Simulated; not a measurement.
Tl (P6_3/mmc, 2 atoms in the cell): the cell at rest. It takes space group P6_3/mmc (No. 194, hexagonal). The conventional cell has a = 3.502 Å, b = 3.502 Å, c = 5.393 Å, α = 90.00°, β = 90.00°, γ = 120.00°. Tl has 12 Tl at 3.37 to 3.50 Å nearest. The calculation used DFT PBEsol, scalar-relativistic, plane waves, PAW; PAW set soft_1, with cutoff 420 eV, 15×15×8 k-mesh, Methfessel-Paxton occupations, smearing width 0.2 eV, PAW set soft 1 in one of its runs. The space group after relaxation (within 0.01 Å) is P6_3/mmc and the lattice constant a is 3.502 Å. The lattice constant b is 3.502 Å. The lattice constant c is 5.393 Å and the volume per atom is 28.6 Å³. It took 3 runs, 9.7 s in all on 4 threads of AMD EPYC 9R45 (Zen 5), shared host (the runs of this entry). The forces vanish by symmetry and the pressure is -0.002 GPa, within the tolerances set. The cell now holds 28.64 Å³/atom. The relaxation keeps the symmetry of its start, so it says nothing on stability against lower symmetry. Spin-orbit coupling is left out, which can matter for the heavy elements here. The PAW files were made for PBE and serve the other functionals too.

```
Tl
1.0
     3.50210    0.00000    0.00000
    -1.75105    3.03291    0.00000
     0.00000    0.00000    5.39320
Tl
2
Direct
  0.33333 0.66667 0.25000
  0.66667 0.33333 0.75000
```

[Logs are printed without paths, hosts, clocks, repeated set-up lines and the standing remarks that a program may print on its own settings, such as how far it seeks lower states.]

[Hosts, paths, dates, database ids (printed as entryN), source tags and the programs' standing remarks are cut or masked in the printed files.]
